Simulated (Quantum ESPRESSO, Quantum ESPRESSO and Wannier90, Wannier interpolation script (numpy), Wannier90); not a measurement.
# Spin Hall response of SiOs

How well does SiOs turn a charge current into a spin current?

Program: Quantum ESPRESSO and Wannier90. Level of theory: PBE, plane waves, spinors with spin–orbit coupling; Wannier interpolation. Results are calculated unless marked as measured.

This is a report of a sequence of runs, with most program output left out.

## 1. The starting structure

Symmetry: Pm-3m, No. 221, cubic system. The conventional cell has a = 2.938 Å, b = 2.938 Å, c = 2.938 Å, α = 90.00°, β = 90.00°, γ = 90.00°. Nearest to Si lie 8 Os at 2.54 Å. Os has 8 Si at 2.54 Å nearest. Farther neighbours are not listed.

The cell is taken from the Materials Project. The cell comes from a database of computed structures and need not be a phase that has been made.

## 2. The state with spin–orbit coupling

Without spin–orbit coupling the spin Hall conductivity of a non-magnetic crystal vanishes, so the run uses two-component states. It also sets the energy scale for the windows of the Wannier step.

File scf.in:

```
&control
  calculation = 'scf', prefix = 'w', outdir = './tmp', pseudo_dir = './pseudo'
/
&system
  ibrav = 0, nat = 2, ntyp = 2
  ecutwfc = 63
  occupations = 'smearing', smearing = 'fd', degauss = 0.003675
  nbnd = 37
  noncolin = .true., lspinorb = .true.
/
&electrons
  conv_thr = 1e-09, mixing_beta = 0.4, mixing_mode = 'plain', electron_maxstep = 100
/
CELL_PARAMETERS angstrom
 2.93778900 0.00000000 0.00000000
 0.00000000 2.93778900 0.00000000
 0.00000000 0.00000000 2.93778900
ATOMIC_SPECIES
 Si 1.0 Si.upf
 Os 1.0 Os.upf
ATOMIC_POSITIONS crystal
 Si 0.50000000 0.50000000 0.50000000
 Os 0.00000000 0.00000000 0.00000000
K_POINTS automatic
 7 7 7 0 0 0
```

Launch:

```
$ OMP_NUM_THREADS=1 mpirun -n 4 pw.x -nk 4 -in scf.in > scf.out
```

Elapsed: 7.6 s, on 4 MPI ranks of Arm Neoverse V2, shared host; 30 s of CPU time.

Numbers from this step:

- Fermi energy: 20.93 eV

The run, held to time reversal, converged; its Fermi energy lies at 20.93 eV on this program's zero.

## 3. States along a path

A path that lies mostly off the mesh serves as the test of the interpolation.

File bands.in:

```
&control
  calculation = 'bands', prefix = 'w', outdir = './tmp', pseudo_dir = './pseudo', verbosity = 'low'
/
&system
  ibrav = 0, nat = 2, ntyp = 2
  ecutwfc = 63
  occupations = 'smearing', smearing = 'fd', degauss = 0.003675
  nbnd = 37
  noncolin = .true., lspinorb = .true.
/
&electrons
  conv_thr = 1e-09, mixing_beta = 0.4, mixing_mode = 'plain', electron_maxstep = 100, diago_full_acc = .true.
/
CELL_PARAMETERS angstrom
 2.93778900 0.00000000 0.00000000
 0.00000000 2.93778900 0.00000000
 0.00000000 0.00000000 2.93778900
ATOMIC_SPECIES
 Si 1.0 Si.upf
 Os 1.0 Os.upf
ATOMIC_POSITIONS crystal
 Si 0.50000000 0.50000000 0.50000000
 Os 0.00000000 0.00000000 0.00000000
K_POINTS crystal_b
6
 0.00000000 0.00000000 0.00000000 10
 0.00000000 0.50000000 0.00000000 10
 0.50000000 0.50000000 0.00000000 10
 0.00000000 0.00000000 0.00000000 10
 0.50000000 0.50000000 0.50000000 10
 0.00000000 0.50000000 0.00000000 10
```

Launch:

```
$ OMP_NUM_THREADS=1 mpirun -n 4 pw.x -nk 4 -in bands.in > bands.out
```

It took 15 s on 4 MPI ranks; 59 s of CPU time.

## 4. Non-self-consistent run

This interface needs every point of a uniform mesh, without symmetry, and many empty states for the outer window.

File nscf.in:

```
&control
  calculation = 'nscf', prefix = 'w', outdir = './tmp', pseudo_dir = './pseudo', verbosity = 'low'
/
&system
  ibrav = 0, nat = 2, ntyp = 2
  ecutwfc = 63
  occupations = 'smearing', smearing = 'fd', degauss = 0.003675
  nbnd = 62
  noncolin = .true., lspinorb = .true.
  nosym = .true., noinv = .true.
/
&electrons
  conv_thr = 1e-09, mixing_beta = 0.4, mixing_mode = 'plain', electron_maxstep = 100, diago_full_acc = .true.
/
CELL_PARAMETERS angstrom
 2.93778900 0.00000000 0.00000000
 0.00000000 2.93778900 0.00000000
 0.00000000 0.00000000 2.93778900
ATOMIC_SPECIES
 Si 1.0 Si.upf
 Os 1.0 Os.upf
ATOMIC_POSITIONS crystal
 Si 0.50000000 0.50000000 0.50000000
 Os 0.00000000 0.00000000 0.00000000
K_POINTS crystal
125
 0.0000000000 0.0000000000 0.0000000000 0.00800000
 0.0000000000 0.0000000000 0.2000000000 0.00800000
 0.0000000000 0.0000000000 0.4000000000 0.00800000
 ... (the rest of the uniform mesh)
```

Launch:

```
$ OMP_NUM_THREADS=1 mpirun -n 4 pw.x -nk 4 -in nscf.in > nscf.out
```

The job ended after 62 s (4 MPI ranks).

## 5. The interface to Wannier90

Overlaps between neighbouring points give spreads and the position operator; the spin matrices serve the spin current.

File pw2wan.in:

```
&inputpp
  outdir = './tmp', prefix = 'w', seedname = 'w'
  write_mmn = .true., write_amn = .true., write_spn = .true., spn_formatted = .true.
/
```

Launch:

```
$ OMP_NUM_THREADS=1 mpirun -n 4 pw2wannier90.x -in pw2wan.in > pw2wannier90.out
```

Run time: 17 s. Hardware: 4 MPI ranks; 67 s of CPU time.

## 6. Wannier90

The subspace is chosen for smoothness across the zone with the frozen states kept; with no localisation steps the functions are the projections of the trial orbitals on that subspace.

File w.win:

```
num_wann = 26
num_bands = 54
exclude_bands = 1-8
dis_win_max = 57.35
dis_froz_max = 23.93
dis_num_iter = 100
dis_conv_tol = 1e-7
dis_mix_ratio = 0.8
num_iter = 0
conv_tol = 1e-6
conv_window = 4
num_print_cycles = 50
guiding_centres = true
spinors = true
spn_formatted = true
write_u_matrices = true
begin projections
f=0.500000,0.500000,0.500000:s;p
f=0.000000,0.000000,0.000000:s;p;d
end projections
begin unit_cell_cart
ang
 2.93778900 0.00000000 0.00000000
 0.00000000 2.93778900 0.00000000
 0.00000000 0.00000000 2.93778900
end unit_cell_cart
begin atoms_frac
Si 0.50000000 0.50000000 0.50000000
Os 0.00000000 0.00000000 0.00000000
end atoms_frac
mp_grid = 5 5 5
begin kpoints
 0.0000000000 0.0000000000 0.0000000000
 0.0000000000 0.0000000000 0.2000000000
 0.0000000000 0.0000000000 0.4000000000
 ... (the rest of the uniform mesh)
end kpoints
```

Launch:

```
$ OMP_NUM_THREADS=1 mpirun -n 4 wannier90.x w > wannier90.out
```

This step gave:

```yaml
gauge_invariant_spread: 22.68 Å²
diagonal_spread: 8.74e-4 Å²
off_diagonal_spread: 16.03 Å²
total_spread: 38.71 Å²
```

## 7. Check of the interpolation

Before any sum the model is held against the path.

File w.win:

```
(the same file with)
geninterp = true
```

Launch:

```
$ OMP_NUM_THREADS=1 postw90.x w > geninterp.out
```

Wannier model against the run's bands. Electronic bands along the path, in eV, zero at the Fermi level; # counts the bands kept:

| point | #5 | #6 | #7 | #8 | #9 | #10 | #11 | #12 |
| --- | --- | --- | --- | --- | --- | --- | --- | --- |
| Γ | -0.76 | -0.76 | -0.76 | -0.76 | -0.08 | -0.08 | 1.65 | 1.65 |
| halfway | -2.69 | -2.69 | -2.31 | -2.31 | -0.28 | -0.28 | 0.39 | 0.39 |
| X | -3.72 | -3.72 | -3.35 | -3.35 | -0.06 | -0.06 | 1.77 | 1.77 |
| halfway | -3.92 | -3.92 | -3.06 | -3.06 | -1.46 | -1.46 | 1.60 | 1.60 |
| M | -4.29 | -4.29 | -2.71 | -2.71 | -2.39 | -2.39 | 1.46 | 1.46 |
| halfway | -3.57 | -3.57 | -2.33 | -2.33 | -1.59 | -1.59 | 1.47 | 1.47 |
| Γ | -0.76 | -0.76 | -0.76 | -0.76 | -0.08 | -0.08 | 1.65 | 1.65 |
| halfway | -4.03 | -4.03 | -2.84 | -2.84 | -2.46 | -2.46 | 3.16 | 3.16 |
| R | -3.57 | -3.57 | 0.77 | 0.77 | 1.63 | 1.63 | 1.63 | 1.63 |
| halfway | -3.23 | -3.23 | -2.52 | -2.52 | -1.11 | -1.11 | 1.76 | 1.76 |
| X | -3.72 | -3.72 | -3.35 | -3.35 | -0.06 | -0.06 | 1.77 | 1.77 |

The same for DFT:

| point | #5 | #6 | #7 | #8 | #9 | #10 | #11 | #12 |
| --- | --- | --- | --- | --- | --- | --- | --- | --- |
| Γ | -0.76 | -0.76 | -0.76 | -0.76 | -0.08 | -0.08 | 1.65 | 1.65 |
| X | -3.72 | -3.72 | -3.35 | -3.35 | -0.06 | -0.06 | 1.71 | 1.71 |
| M | -4.29 | -4.29 | -2.69 | -2.69 | -2.38 | -2.38 | 1.43 | 1.43 |
| Γ | -0.76 | -0.76 | -0.76 | -0.76 | -0.08 | -0.08 | 1.65 | 1.65 |
| R | -3.56 | -3.56 | 0.87 | 0.87 | 1.58 | 1.58 | 1.58 | 1.58 |
| X | -3.72 | -3.72 | -3.35 | -3.35 | -0.06 | -0.06 | 1.71 | 1.71 |

Read from the output:

```yaml
miss_along_the_path_near_the_fermi_energy_r_m_s: 0.0234 eV
miss_along_the_path_near_the_fermi_energy_largest: 0.102 eV
```

## 8. Interpolation on dense meshes

Now the model is summed over the zone. Several meshes show the convergence; the finer ones use the symmetry of the state to skip equivalent points.

A script takes Wannier90's subspace and gauge as they are, with no iterations of its own, and reads the exact spin matrices. Pairs of states closer than 0.02 eV are damped in the spin and orbital sums (the key broadening serves the optics alone). Meshes are rounded to multiples of the Wannier mesh, and the results are averaged over the point group, which imposes its zeros and equalities. 

File berry.in:

```
seed = w
model = wannier90
reduce_mesh = true
fermi_energy = 20.92630
temperature = 300
threads = 4
electrons = 12
meshes = 35 35 35  70 70 70  105 105 105
outer_window = 6.61 57.35
frozen_window = 6.61 23.93
broadening = 0.2
```

Launch:

```
$ python berry.py berry.in
```

It took 33 s on 4 threads; peak memory 0.4 GiB; 2.1 min of CPU time.

Counting electrons on the dense mesh moves the Fermi energy by +78 meV from the typed one; the mesh and smearing of the self-consistent run and the miss of the model all enter. All sums of the script use the moved value.

The model follows the run's bands within 1.5 eV of the Fermi energy to 23 meV r.m.s. and 102 meV at worst, inside the 50 and 400 meV that were set as limits.

On the meshes from coarse to fine the spin Hall component z:xy at 300 K reads -275, -280 and -280 (hbar/e) S/cm. The last step changes it by under 1 %, so at the Fermi energy the sum has settled for this model.

T = 300 K, mesh [105, 105, 105]. Table of spin Hall conductivity, z:xy = x:yz = y:zx by shift of the Fermi energy, zero at the neutral filling:

| shift of the Fermi energy (eV) | spin Hall conductivity, z:xy = x:yz = y:zx ((hbar/e) S/cm) |
| --- | --- |
| -1.50 | 211 |
| -1.40 | 270 |
| -1.35 | 264 |
| -1.25 | 184 |
| -1.20 | 132 |
| -1.10 | 81.7 |
| -1.00 | 60.3 |
| -0.95 | 63.1 |
| -0.85 | 86.2 |
| -0.75 | 62.1 |
| -0.70 | 40.3 |
| -0.60 | 6.7 |
| -0.55 | -1.4 |
| -0.45 | -59.4 |
| -0.35 | -137 |
| -0.30 | -199 |
| -0.20 | -320 |
| -0.10 | -329 |
| -0.05 | -314 |
| 0.00 | -280 |
| 0.05 | -210 |
| 0.10 | -135 |
| 0.20 | -70.9 |
| 0.30 | -62.7 |
| 0.35 | -64.6 |
| 0.45 | -71.6 |
| 0.55 | -80.4 |
| 0.60 | -85.1 |
| 0.70 | -93.1 |
| 0.75 | -96.4 |
| 0.85 | -102 |
| 0.95 | -107 |
| 1.00 | -110 |
| 1.10 | -112 |
| 1.20 | -113 |
| 1.25 | -111 |
| 1.35 | -102 |
| 1.40 | -93.4 |
| 1.50 | -63 |

Lorentzian half width 0.2 eV; sound only where both levels lie in the frozen window. Table of interband conductivity, Re xx = Re yy = Re zz by photon energy:

| photon energy (eV) | interband conductivity, Re xx = Re yy = Re zz (S/cm) |
| --- | --- |
| 0.000 | 2680 |
| 0.200 | 3738 |
| 0.400 | 5017 |
| 0.600 | 4128 |
| 0.800 | 3411 |
| 1.000 | 2920 |
| 1.200 | 2359 |
| 1.400 | 2062 |
| 1.600 | 2028 |
| 1.800 | 2214 |
| 2.000 | 2630 |
| 2.200 | 3328 |
| 2.400 | 4242 |
| 2.600 | 5352 |
| 2.800 | 6432 |
| 3.000 | 7378 |
| 3.200 | 8191 |
| 3.400 | 8953 |
| 3.600 | 9061 |
| 3.800 | 8499 |
| 4.000 | 8352 |
| 4.200 | 8354 |
| 4.400 | 7624 |
| 4.600 | 6792 |
| 4.800 | 6532 |
| 5.000 | 6773 |
| 5.200 | 7020 |
| 5.400 | 7200 |
| 5.600 | 7069 |
| 5.800 | 6994 |
| 6.000 | 7359 |

## 9. Spin Hall conductivity by postw90

postw90 gives one component by its own formula, as a check of size and sign.

File w.win:

```
(the same file with)
berry = true
berry_task = shc
shc_method = qiao
berry_kmesh = 20 20 20
shc_alpha = 1
shc_beta = 2
shc_gamma = 3
kubo_adpt_smr = false
kubo_smr_fixed_en_width = 0.02
fermi_energy_min = 19.9263
fermi_energy_max = 21.9263
fermi_energy_step = 0.1
```

Launch:

```
$ OMP_NUM_THREADS=1 mpirun -n 4 postw90.x w > shc.out
```

T = 0 K, mesh [20, 20, 20]. The spin Hall conductivity, z:xy by shift of the Fermi energy, zero at the Fermi energy typed for the model:

| shift of the Fermi energy (eV) | spin Hall conductivity, z:xy ((hbar/e) S/cm) |
| --- | --- |
| -1.000 | 169 |
| -0.900 | -164 |
| -0.800 | -87.6 |
| -0.700 | -91.6 |
| -0.600 | 81.5 |
| -0.500 | 48.6 |
| -0.400 | -19 |
| -0.300 | -210 |
| -0.200 | -192 |
| -0.100 | -1761 |
| 0.000 | -433 |
| 0.100 | -340 |
| 0.200 | -102 |
| 0.300 | -86.3 |
| 0.400 | -88.7 |
| 0.500 | -99.6 |
| 0.600 | -109 |
| 0.700 | -116 |
| 0.800 | -118 |
| 0.900 | -172 |
| 1.000 | -166 |

The scan is centred on the Fermi energy typed for the model. At zero temperature and on this coarse mesh it is a rough check: at zero shift it gives -433, and the dense sum at 300 K gave -280 for this component, at a Fermi energy moved by +78 meV.

## 10. Size in conductance quanta

The volume an atom is 12.68 Å³, and its cube root, d = 2.33 Å, serves as a length scale. One conductance quantum over that length gives (e²/h)/d = 3.874×10⁻⁵ S / 2.33×10⁻⁸ cm = 1663 S/cm. The computed -280 (ħ/e) × S/cm is -0.17 of that. For a sample with a resistivity of 50 μΩ cm (σ = 2×10⁴ S/cm, a value assumed for the example) the spin Hall angle, θ = (2e/ħ) σ_s/σ, would be 2 × -280/20000 = -2.8 %; authors who leave out the factor 2 quote half of that.

## 11. Outcome

| Property | Result |
| --- | --- |
| spin Hall conductivity z:xy (spin:current,field) at 300 K | -280 (hbar/e) S/cm |
| Wannier functions | 26, miss along the path 23 meV r.m.s. near the Fermi energy |

In words: The spin Hall conductivity z:xy is -280 (hbar/e) S/cm. Within ±1.0 eV this spin Hall component is largest in size, about -333, with the Fermi energy shifted by -0.15 eV, and it changes sign in that range; away from zero shift the mesh wasn't checked. Only the intrinsic part is computed; wherever there are carriers, scattering adds side-jump and skew parts of either sign. The cell comes from a database of computed structures and need not be a phase that has been made.

[Logs and program files are shortened in this print: banners, set-up blocks, solver, clock and traceback lines can be left out without a mark of their own.]

[Logs are printed without paths, hosts, clocks, repeated set-up lines and the standing remarks that a program may print on its own settings, such as how far it seeks lower states.]

[Hosts, paths, dates, database ids (printed as entryN), source tags and the programs' standing remarks are cut or masked in the printed files.]

[Where a cell is said to come from a database of computed structures, the database is the Materials Project.]

[Lattice constants of own cells that a recipe calls measured were typed without a cited source.]

[This study's Quantum ESPRESSO runs used version 7.5.]
